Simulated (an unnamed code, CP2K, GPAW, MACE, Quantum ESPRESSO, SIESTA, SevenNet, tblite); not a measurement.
## GPAW runs on liquid K2CO3 at 1100 K (108 atoms)

How do the settings of GPAW change the result for liquid K2CO3 at 1100 K (108 atoms)? A plane-wave run serves as the yardstick.

Program: GPAW 26.7.0. Level of theory: the method is named at each step. Results are calculated unless marked as measured.

### 1. Starting point

The cell holds 108 atoms: 18 C, 54 O and 36 K. Cell: a = 12.892 Å, b = 12.892 Å, c = 12.892 Å, α = 90.0°, β = 90.0°, γ = 90.0°. 36 K+, 18 CO3 2- placed at random, at 1.93 g/cm³; overlaps pushed apart, then 10 ps at 1500 K with harmonic planar carbonate ions with charges +1 on C and -1 on O; Joung-Cheatham ions (J. Phys. Chem. B 112, 9020 (2008)); charges of ions scaled by 0.8. Snapshot after 20 ps at 1100 K and fixed volume. The starting density is a measured one. Then every atom was moved at random, 0.03 Å r.m.s. a Cartesian component.

The yardstick, on the same geometry:

```
method                                           : Kohn-Sham DFT, PBE, PAW, plane waves (unnamed code); cutoff 420 eV, Γ point, fermi-dirac smearing of 0.05 eV; PAW set soft_2
r.m.s. force component                           : 2.956 eV/Å
longest force                                    : 14.58 eV/Å
pressure                                         : 6.808 GPa
gap (highest filled to lowest empty level) : 0.9416 eV
SCF cycles                                       : 11
time                                             : 43 s on 4 threads of Arm Neoverse V1, shared host
CPU time                                         : 2.8 min
```

### 2. PBE, LCAO dzp, h 0.18 Å

Method: Kohn-Sham DFT, PBE, PAW, atomic orbitals (dzp).

File run.py:

```python
import numpy as np
from ase.io import read
from gpaw import GPAW, FermiDirac
from ase.parallel import parprint as print

atoms = read("structure.xyz")
atoms.calc = GPAW(
    mode="lcao",
    basis="dzp",
    h=0.18,
    xc="PBE",
    kpts={"size": (1, 1, 1), "gamma": True},
    occupations=FermiDirac(0.05),
    maxiter=200,
    symmetry={"point_group": False},
    txt="gpaw.txt",
)
energy = atoms.get_potential_energy(force_consistent=True)
forces = atoms.get_forces()
print(f"energy {energy:.6f} eV")
print("forces (eV/A)")
for i, (a, f) in enumerate(zip(atoms, forces)):
    print(f"{i:4d} {a.symbol:2s} {f[0]:10.5f} {f[1]:10.5f} {f[2]:10.5f}")
print(f"Fermi level {atoms.calc.get_fermi_level():.4f} eV")
for k in range(len(atoms.calc.get_ibz_k_points())):
    for s in range(atoms.calc.get_number_of_spins()):
        e = atoms.calc.get_eigenvalues(kpt=k, spin=s)
        n = np.searchsorted(e, atoms.calc.get_fermi_level())
        print(f"k {k} spin {s} levels about the Fermi level:", np.round(e[max(n - 6, 0):n], 4).tolist(), "|", np.round(e[n:n + 6], 4).tolist())
```

File structure.xyz:

```xyz
108
Lattice="12.89176 0.00000 0.00000 0.00000 12.89176 0.00000 0.00000 0.00000 12.89176" Properties=species:S:1:pos:R:3 pbc="T T T"
C 3.22010 5.00948 8.64328
O 2.06926 4.85065 9.19647
O 4.05136 4.13619 8.57998
O 3.55013 6.29750 8.47801
C 11.73833 7.70347 12.67956
O 11.71745 8.78445 0.19699
O 10.85486 7.28410 11.93725
O 12.79662 6.97779 0.15921
C 10.86904 2.08473 2.47006
O 11.41630 3.17769 2.26573
O 9.85820 1.93660 1.94163
O 11.19263 1.13486 3.49006
C 10.16025 1.33249 8.00256
O 8.95139 1.69217 8.06625
O 10.63196 0.42388 8.73365
O 10.98107 2.06436 7.31478
C 12.78966 0.76861 11.48037
O 0.03391 2.03316 11.37324
O 11.76657 0.35311 11.73705
O 0.97900 0.22457 11.73808
C 3.85012 12.32865 8.26181
O 3.30171 11.27436 8.19542
O 5.24269 12.34090 8.01919
O 3.31550 0.38353 8.75570
C 3.23957 12.33187 3.38293
O 2.81105 0.00155 2.34179
O 2.50951 11.43035 3.76478
O 4.33137 12.72907 3.77277
C 8.20161 4.94657 11.20023
O 7.76032 6.10786 10.93840
O 9.39500 4.67249 11.66524
O 7.41985 3.90156 10.75302
C 2.88685 4.22966 12.88622
O 3.00546 3.03820 0.25423
O 2.32761 5.04300 0.97010
O 3.29023 4.83866 11.94409
C 7.22506 12.74686 12.59332
O 7.90458 11.83580 12.07803
O 6.61992 0.44631 11.73924
O 7.12167 0.08380 0.96546
C 2.89742 3.81764 5.17527
O 2.47599 2.81337 5.62777
O 4.11054 4.09919 5.43452
O 2.16105 4.67326 4.79883
C 6.80272 4.38732 3.76298
O 7.34315 5.41351 3.25788
O 7.07049 3.97788 4.91215
O 6.05358 3.70032 3.04980
C 8.91826 10.59844 3.79972
O 8.54775 9.61429 3.04955
O 8.08172 11.38097 4.01978
O 10.26532 10.62126 3.90092
C 7.68774 9.11099 8.13638
O 6.87066 9.84118 7.64365
O 8.58359 9.55421 8.98697
O 7.75001 7.79887 7.91399
[... 48 atom lines left out ...]
K 6.92171 7.56450 4.93870
K 3.53080 2.44956 2.61303
K 9.43819 4.93664 1.38741
K 2.86958 2.38420 10.28453
```

The run is started by

```console
$ OMP_NUM_THREADS=1 mpirun -np 2 gpaw python run.py > output.txt
```

Output:

```text
energy -594.575587 eV
forces (eV/A)
   0 C    -1.65816    4.92515    2.02477
   1 O    -3.12462   -1.41338   -0.03713
   2 O     4.29156   -4.64667   -1.00857
   3 O     0.81871    1.12974   -0.97954
   4 C     3.38391   -8.53801   -1.75784
   5 O    -0.36238   14.20194    5.46824
   6 O    -3.97068   -2.74970   -3.43534
   7 O     0.84512   -1.86435    0.50099
   8 C     4.91814   -2.07133    7.73045
   9 O     5.67532    4.68161    0.22045
  10 O   -12.10416   -3.29858   -6.43593
  11 O     0.92211    1.31510   -1.47137
  12 C     1.17204    1.92451   -0.02538
  13 O    -3.63917    0.08005   -0.46612
  14 O     0.92407   -3.57882    1.66250
  15 O     1.91126    0.87089   -1.49018
  16 C     8.28010    7.30491    0.94688
  17 O     0.30123    5.65594   -2.55961
  18 O   -14.71645   -7.83136    2.26577
  19 O     6.65188   -5.59527    0.27100
  20 C     8.83134    0.55000   -1.03961
  21 O    -4.50222   -8.89799   -1.60269
  22 O    -1.01792    0.62937   -0.22818
  23 O    -3.51633    7.64177    3.07547
[...]
100 K     0.29641   -0.01163   -0.29856
 101 K    -1.04571    0.07549    0.37991
 102 K    -0.90133    0.83035   -0.45238
 103 K     0.32474    0.19467    0.14031
 104 K     1.41469    0.68949   -1.06814
 105 K     0.19876    0.29151    1.15267
 106 K    -0.47736   -0.29947    0.22693
 107 K    -0.50761    0.67571   -0.03707
Fermi level 3.5510 eV
k 0 spin 0 levels about the Fermi level: [2.2332, 2.2515, 2.4333, 2.4521, 2.5693, 3.2966] | [3.8054, 4.6001, 4.7182, 4.9146, 5.0255, 5.101]
```

gpaw.txt:

```text
Input parameters:
  mode=LCAO(),
  basis={'default': 'dzp'},
  h=0.18,
  kpts=MonkhorstPack(size=(1, 1, 1), gamma=True),
  maxiter=200,
  occupations=Occupations(name='fermi-dirac', width=0.05, fixmagmom=False),
  symmetry=Symmetry(point_group=False),
  xc=XC(name='PBE')
Unit cell  # Å
| periodic |         x |         y |         z |   lengths |    angles |
|----------|-----------|-----------|-----------|-----------|-----------|
|      yes | 12.891760 |  0.000000 |  0.000000 | 12.891760 | 90.000000 |
|      yes |  0.000000 | 12.891760 |  0.000000 | 12.891760 | 90.000000 |
|      yes |  0.000000 |  0.000000 | 12.891760 | 12.891760 | 90.000000 |
Number of symmetries: 1
Symmetry operations  # r_c * U_cc + t_c -> r_c
|   | kind |            matrix            |
|---|------|------------------------------|
| 0 |  E   |  1, 0, 0,  0, 1, 0,  0, 0, 1 |
BZ-sampling:
  Number of BZ points: 1
  Number of IBZ points: 1
  Monkhorst-Pack size: [1, 1, 1]
  Monkhorst-Pack shift: [0, 0, 0]
[... lines left out ...]
        l=1, rc=2.8906 Bohr: 3p-dz split-valence wave
        l=1, rc=10.2812 Bohr: 4p-dz split-valence wave
        l=1, rc=13.1094 Bohr: p-type Gaussian polarization
      Number of RI-basis functions 0
Reference energy: -718464.446203  # eV
eigensolver:
density mixing:
  MSR1-Mixer
occupation numbers:
  Fermi-Dirac:
    width: 0.0500  # eV
FastPoissonSolver using
    Stencil: 6*3+1=19 point O(h^6) finite-difference Laplacian
xc functional:
  name: PBE with 2 nearest neighbor stencil
interpolation: tri-quintic # 5. degree polynomial
convergence criteria:
- Maximum [total energy] change in last 3 cyles: 0.0005 eV / valence electron
- Maximum integral of absolute [dens]ity change: 0.0001 electrons / valence electron
- Maximum integral of absolute [eigenst]ate change: 4e-08 eV^2 / valence electron
maximum number of iterations: 200
SCF iterations
|iter     |      energy | eigst |  dens |
|---------|-------------|-------|-------|
|iter:   1| -649.958846 |      c|       |
|iter:   2| -636.713297 |      c| -1.01 |
|iter:   3| -594.731591 |      c| -1.06 |
|iter:   4| -594.539189 |      c| -1.56 |
|iter:   5| -594.595387c|      c| -1.87 |
|iter:   6| -594.573908c|      c| -2.66 |
|iter:   7| -594.571511c|      c| -3.00 |
|iter:   8| -594.572013c|      c| -3.50 |
|iter:   9| -594.571799c|      c| -3.88 |
|iter:  10| -594.571853c|      c| -4.27c|
Converged in 10 steps
Energy contributions relative to reference atoms: (reference = -718464.446203)
Energy contributions:
  Kinetic:         899.698747
  Coulomb:        -768.881035
  Zero:             12.434141
  External:          0.000000
  Xc:             -737.819971
  Entropy:          -0.007469
  Spinorbit:         0.000000
  ----------------------------
  Free energy:    -594.575587
  Extrapolated:   -594.571853
dipole moment: (75.944277, -34.427259, 130.251803)  # |e|*Ang
Fermi level: 3.551
Eigenvalues  # (at kpt = [0.000, 0.000, 0.000])
| band index |      eig [eV] | occ [0-2] |
|------------|---------------|-----------|
|          0 |       -29.497 |     2.000 |
|        ... |               |           |
|        352 |         2.182 |     2.000 |
|        353 |         2.210 |     2.000 |
[...]
|        367 |         5.530 |     0.000 |
|        ... |               |           |
|        435 |         9.553 |     0.000 |
Gap: 0.509 eV
Transition (v -> c):
  (s=0, k=0, n=359, [0.00, 0.00, 0.00]) -> (s=0, k=0, n=360, [0.00, 0.00, 0.00])
No difference between direct/indirect transitions
```

Banners, paths, timers and routine set-up lines are dropped from the logs unmarked, and long logs keep their key lines alone; longer cuts are marked.

Against the reference:

```
r.m.s. force component                           : 3.484 eV/Å
r.m.s. difference of force components            : 602.5 meV/Å
longest difference of force vectors              : 2436 meV/Å
force difference over r.m.s. force               : 20.38 %
slope of forces against the reference's          : 1.173
correlation of force components                  : 0.9959
gap (highest filled to lowest empty level) : 0.5088 eV
gap difference                                   : -0.4328 eV
```

Length of the force difference by element (eV/Å):

```csv
element,atoms,mean,most
C,18,0.77,1.5
K,36,0.19,0.37
O,54,1.3,2.4
```

Levels nearest the highest filled one (eV from it): -1.06, -1.05, -0.86, -0.84, -0.73, 0.00, 0.51, 1.30, 1.42, 1.62, 1.73, 1.80.

Local excerpt of 11 atoms (numbers count through the whole input) about O43, picked at random; x, y, z are measured from there.

```csv
atom,x,y,z,distance (Å),bonds,Fx,Fy,Fz (eV/Å)
O43,0.00,0.00,0.00,0.00,5,4.78,1.77,-0.87
C41,-1.21,-0.28,-0.26,1.27,3,5.77,1.99,2.47
O42,-1.63,-1.29,0.19,2.09,4,-4.34,-11.05,3.18
O44,-1.95,0.57,-0.64,2.13,5,-6.68,7.98,-5.47
K91,1.14,-1.68,1.46,2.50,6,-0.24,-0.49,0.35
K76,1.66,1.90,1.40,2.88,6,-0.80,-1.36,1.00
O47,2.96,-0.12,-0.52,3.01,5,1.35,-1.12,4.92
K81,0.05,1.80,-2.47,3.06,8,0.26,-0.56,0.11
O48,1.94,-0.40,-2.38,3.10,4,-3.76,-3.10,-3.83
O3,-0.06,0.04,3.15,3.15,4,4.29,-4.65,-1.01
C45,2.69,0.29,-1.67,3.18,3,0.69,-0.04,-0.65
```

Atoms are counted from 1 here, from 0 in the log.

Forces lie 20 % from the reference's.

### 3. PBE, LCAO dzp, h 0.18 Å, other mixer settings

Method: Kohn-Sham DFT, PBE, PAW, atomic orbitals (dzp).

run.py, as its differences from that of step 2:

```diff
@@ -2,3 +2,3 @@
 from ase.io import read
-from gpaw import GPAW, FermiDirac
+from gpaw import GPAW, FermiDirac, Mixer
 from ase.parallel import parprint as print
@@ -13,2 +13,3 @@
     occupations=FermiDirac(0.05),
+    mixer=Mixer(0.1, 5, 50),
     maxiter=200,
```

structure.xyz is that of step 2.

Output:

```text
energy -594.575588 eV
forces (eV/A)
   0 C    -1.65644    4.92641    2.02386
   1 O    -3.13437   -1.41494   -0.03963
   2 O     4.29665   -4.64881   -1.00900
   3 O     0.82164    1.12986   -0.97810
   4 C     3.38140   -8.54211   -1.75262
   5 O    -0.36304   14.21155    5.47477
   6 O    -3.97301   -2.74931   -3.43692
   7 O     0.84064   -1.86346    0.50266
   8 C     4.91724   -2.07110    7.73350
   9 O     5.67511    4.68685    0.21893
  10 O   -12.10957   -3.29484   -6.43735
  11 O     0.92035    1.31961   -1.47531
[...]
103 K     0.32302    0.19367    0.13905
 104 K     1.41338    0.68927   -1.06904
 105 K     0.19896    0.29094    1.15264
 106 K    -0.47797   -0.30381    0.22502
 107 K    -0.50944    0.67745   -0.03853
Fermi level 3.5504 eV
k 0 spin 0 levels about the Fermi level: [2.2339, 2.2522, 2.4338, 2.4526, 2.5704, 3.2961] | [3.8047, 4.5996, 4.7175, 4.9143, 5.025, 5.1005]
```

gpaw.txt:

```text
Input parameters:
  mode=LCAO(),
  basis={'default': 'dzp'},
  h=0.18,
  kpts=MonkhorstPack(size=(1, 1, 1), gamma=True),
  maxiter=200,
  mixer=Pulay(name='pulay', nmaxold=5, beta=0.1, weight=50, sigma=0.015, g_ss=None),
  occupations=Occupations(name='fermi-dirac', width=0.05, fixmagmom=False),
[... lines left out ...]
  Fermi-Dirac:
[... lines left out ...]
convergence criteria:
- Maximum [total energy] change in last 3 cyles: 0.0005 eV / valence electron
[... lines left out ...]
Converged in 13 steps
[... lines left out ...]
  Free energy:    -594.575588
[... lines left out ...]
dipole moment: (75.943086, -34.427774, 130.251432)  # |e|*Ang
Fermi level: 3.550
Eigenvalues  # (at kpt = [0.000, 0.000, 0.000])
| band index |      eig [eV] | occ [0-2] |
|------------|---------------|-----------|
|          0 |       -29.497 |     2.000 |
|        ... |               |           |
|        352 |         2.183 |     2.000 |
|        353 |         2.210 |     2.000 |
[...]
|        367 |         5.529 |     0.000 |
|        ... |               |           |
|        435 |         9.553 |     0.000 |
Gap: 0.509 eV
Transition (v -> c):
  (s=0, k=0, n=359, [0.00, 0.00, 0.00]) -> (s=0, k=0, n=360, [0.00, 0.00, 0.00])
No difference between direct/indirect transitions
```

Against the reference:

```yaml
r_m_s_force_component: 3.485 eV/Å
r_m_s_difference_of_force_components: 604 meV/Å
longest_difference_of_force_vectors: 2443 meV/Å
force_difference_over_r_m_s_force: 20.43 %
slope_of_forces_against_the_reference_s: 1.174
correlation_of_force_components: 0.9959
spacing_of_highest_filled_and_lowest_empty_level: 0.5086 eV
gap_difference: -0.433 eV
energy_less_the_same_level_run_s: 0 meV/atom
r_m_s_force_difference_from_the_same_level_run: 2.859 meV/Å
```

Against the first run (20 %), the force difference from the reference is 20 %: another solver or mixer reaches the same state.

### 4. PBE, LCAO sz(dzp), h 0.18 Å

Method: Kohn-Sham DFT, PBE, PAW, atomic orbitals (sz(dzp)).

run.py, as its differences from that of step 3:

```diff
@@ -2,4 +2,3 @@
 from ase.io import read
-from gpaw import GPAW, FermiDirac, Mixer
-from ase.parallel import parprint as print
+from gpaw import GPAW, FermiDirac
 
@@ -8,3 +7,3 @@
     mode="lcao",
-    basis="dzp",
+    basis="sz(dzp)",
     h=0.18,
@@ -13,3 +12,2 @@
     occupations=FermiDirac(0.05),
-    mixer=Mixer(0.1, 5, 50),
     maxiter=200,
```

structure.xyz is that of step 3.

The run is started by

```console
$ OMP_NUM_THREADS=1 python run.py > output.txt
```

Output:

```text
energy -457.986511 eV
forces (eV/A)
   0 C    -2.94194    6.59439    0.58581
   1 O    -8.39565   -2.23883    2.51358
   2 O     9.59896  -10.22288   -1.41053
   3 O     2.07577    5.72832   -1.62449
   4 C     4.74813  -11.73447   -1.95481
   5 O    -0.46636   22.65354    8.56576
   6 O    -9.20972   -5.11241   -8.02825
   7 O     4.90015   -4.66565    1.84780
   8 C     9.37394   -4.41280   10.18806
   9 O     8.76089   10.86595   -0.84907
  10 O   -20.59820   -4.65115  -10.65571
  11 O     1.73138   -1.28929    1.26947
[...]
103 K     0.23561    0.02828    0.23315
 104 K     1.44129    0.64633   -0.99802
 105 K     0.22716    0.18096    0.99736
 106 K    -0.43042   -0.48226    0.20085
 107 K    -0.55521    0.89926   -0.11801
Fermi level 3.7864 eV
k 0 spin 0 levels about the Fermi level: [2.407, 2.4715, 2.8016, 2.8361, 3.0455, 3.473] | [4.0999, 4.6912, 4.9573, 5.0524, 5.2193, 5.3562]
```

gpaw.txt:

```text
Input parameters:
  mode=LCAO(),
  basis={'default': 'sz(dzp)'},
  h=0.18,
  kpts=MonkhorstPack(size=(1, 1, 1), gamma=True),
  maxiter=200,
  occupations=Occupations(name='fermi-dirac', width=0.05, fixmagmom=False),
  symmetry=Symmetry(point_group=False),
  xc=XC(name='PBE')
[... lines left out ...]
  Fermi-Dirac:
[... lines left out ...]
convergence criteria:
- Maximum [total energy] change in last 3 cyles: 0.0005 eV / valence electron
[... lines left out ...]
Converged in 10 steps
[... lines left out ...]
  Free energy:    -457.986511
[... lines left out ...]
Fermi level: 3.786
[... lines left out ...]
|          0 |       -29.837 |     2.000 |
|        ... |               |           |
|        352 |         2.359 |     2.000 |
|        353 |         2.378 |     2.000 |
[...]
|        367 |         5.719 |     0.000 |
|        ... |               |           |
|        435 |        10.351 |     0.000 |
Gap: 0.627 eV
Transition (v -> c):
  (s=0, k=0, n=359, [0.00, 0.00, 0.00]) -> (s=0, k=0, n=360, [0.00, 0.00, 0.00])
No difference between direct/indirect transitions
```

Compared with the plane-wave run:

* r.m.s. force component: 6.053 eV/Å
* r.m.s. difference of force components: 3459 meV/Å
* longest difference of force vectors: 11900 meV/Å
* force difference over r.m.s. force: 117 %
* slope of forces against the reference's: 1.912
* correlation of force components: 0.9338
* gap (highest filled to lowest empty level): 0.6269 eV
* gap difference: -0.3147 eV

This is a coarse setting, run to see what it loses.

Against the first run (20 %), the force difference from the reference is 117 %, with 576 basis functions against 1620: the smaller basis costs accuracy.

[end of part 1 of 2]

[Also dropped from logs without a mark: logging warnings of Python, and SIESTA's first energy breakdown and zero terms.]

[Logs are printed without paths, hosts, clocks, repeated set-up lines and the standing remarks that a program may print on its own settings, such as how far it seeks lower states.]

[Hosts, paths, dates, database ids (printed as entryN), source tags and the programs' standing remarks are cut or masked in the printed files.]

[This study's Quantum ESPRESSO runs used version 7.5.]
